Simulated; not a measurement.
## MgS (F-43m): vibrational entropy S against temperature, fitted and tested on a withheld row

System: MgS (F-43m), 1 Mg and 1 S in the cell. Cell as run: a = 3.997, b = 3.997, c = 3.997 Å, angles 60.0, 60.0, 60.0°, 2 atoms. From the study “Lattice dynamics of MgS (F-43m)”.

Method: DFT PBEsol, scalar-relativistic, plane waves, PAW. Settings shared by all rows: cutoff 420 eV, 8×8×8 k-mesh, 4×4×4 q-mesh, fixed occupations. The program's warnings: phonon interpolation lacks quadrupole term. Without the field, the optical modes at Γ form one degenerate level at 332 cm⁻¹. With the macroscopic field of the longitudinal modes the top of the zone-centre spectrum lies at 422 cm⁻¹, against 332 cm⁻¹ without it. These are harmonic frequencies at zero temperature: anharmonic shifts, linewidths and thermal expansion are left out.

Harmonic thermodynamic functions per atom, from the density of states. Interpolated from a 4×4×4 q mesh.

The table, with one value held back:

```tsv
temperature (K)	vibrational entropy S (J/mol-atom/K)
0	0.00
50	2.09
100	7.20
200	17.71
300	26.06
400	32.56
500	?
600	42.18
700	45.91
800	49.17
900	52.06
1000	54.65
```

What vibrational entropy S should the row at temperature = 500 K hold? Fit a suitable law to the other rows.

**Law.** At high temperature the harmonic entropy is S = 3R [ln(T/θ₀) + 1] + b/T², with kθ₀ the geometric mean of ħω, so S − 3R ln T is a straight line in 1/T² (3R = 24.943 J/(mol K), T in K). Only rows from 300 K up are used. In symbols, S − 3R ln T = c0 + c1 (10⁴/T²), with vibrational entropy S in J/mol-atom/K.

**Fit.** Least squares on 7 rows: the means are 0.0371096 for 10⁴/T² and -117.259 for S − 3R ln T; the sums about the means are Sxx = 0.00829651 and Sxy = 0.118142. So c1 = Sxy/Sxx = 14.24 and c0 = -117.259 − c1 × 0.0371096 = -117.787.

```tsv
temperature (K)	10⁴/T²	S − 3R ln T	computed	fit	computed − fit
300	0.11111	-116.2117	26.06	26.067	-0.007
400	0.0625	-116.8875	32.56	32.550	0.010
600	0.027778	-117.3812	42.18	42.170	0.010
700	0.020408	-117.4962	45.91	45.910	0.000
800	0.015625	-117.5669	49.17	49.172	-0.002
900	0.012346	-117.6149	52.06	52.064	-0.004
1000	0.01	-117.6529	54.65	54.658	-0.008
```

The intercept is 3R (1 − ln θ₀), so θ₀ = exp(1 − c0/3R) = 306 K, or 212 cm⁻¹.

**Prediction.** At temperature = 500 K, 10⁴/T² = 0.04, the fit gives S − 3R ln T = -117.2174, so the law predicts 37.796 J/mol-atom/K. The computed value is 37.81 J/mol-atom/K, 0.014 above the prediction (under 0.1 % of it). The row lies between fitted rows, so this is an interpolation.

The run (DFPT phonons, PBEsol, MgS, 2 atoms, k-mesh 8×8×8, cutoff 420 eV, q-mesh 4×4×4) took 85 s on 4 threads of AMD EPYC 7R43 (Zen 3), shared host.

[Logs are printed without paths, hosts, clocks, repeated set-up lines and the standing remarks that a program may print on its own settings, such as how far it seeks lower states.]

[Hosts, paths, dates, database ids (printed as entryN), source tags and the programs' standing remarks are cut or masked in the printed files.]
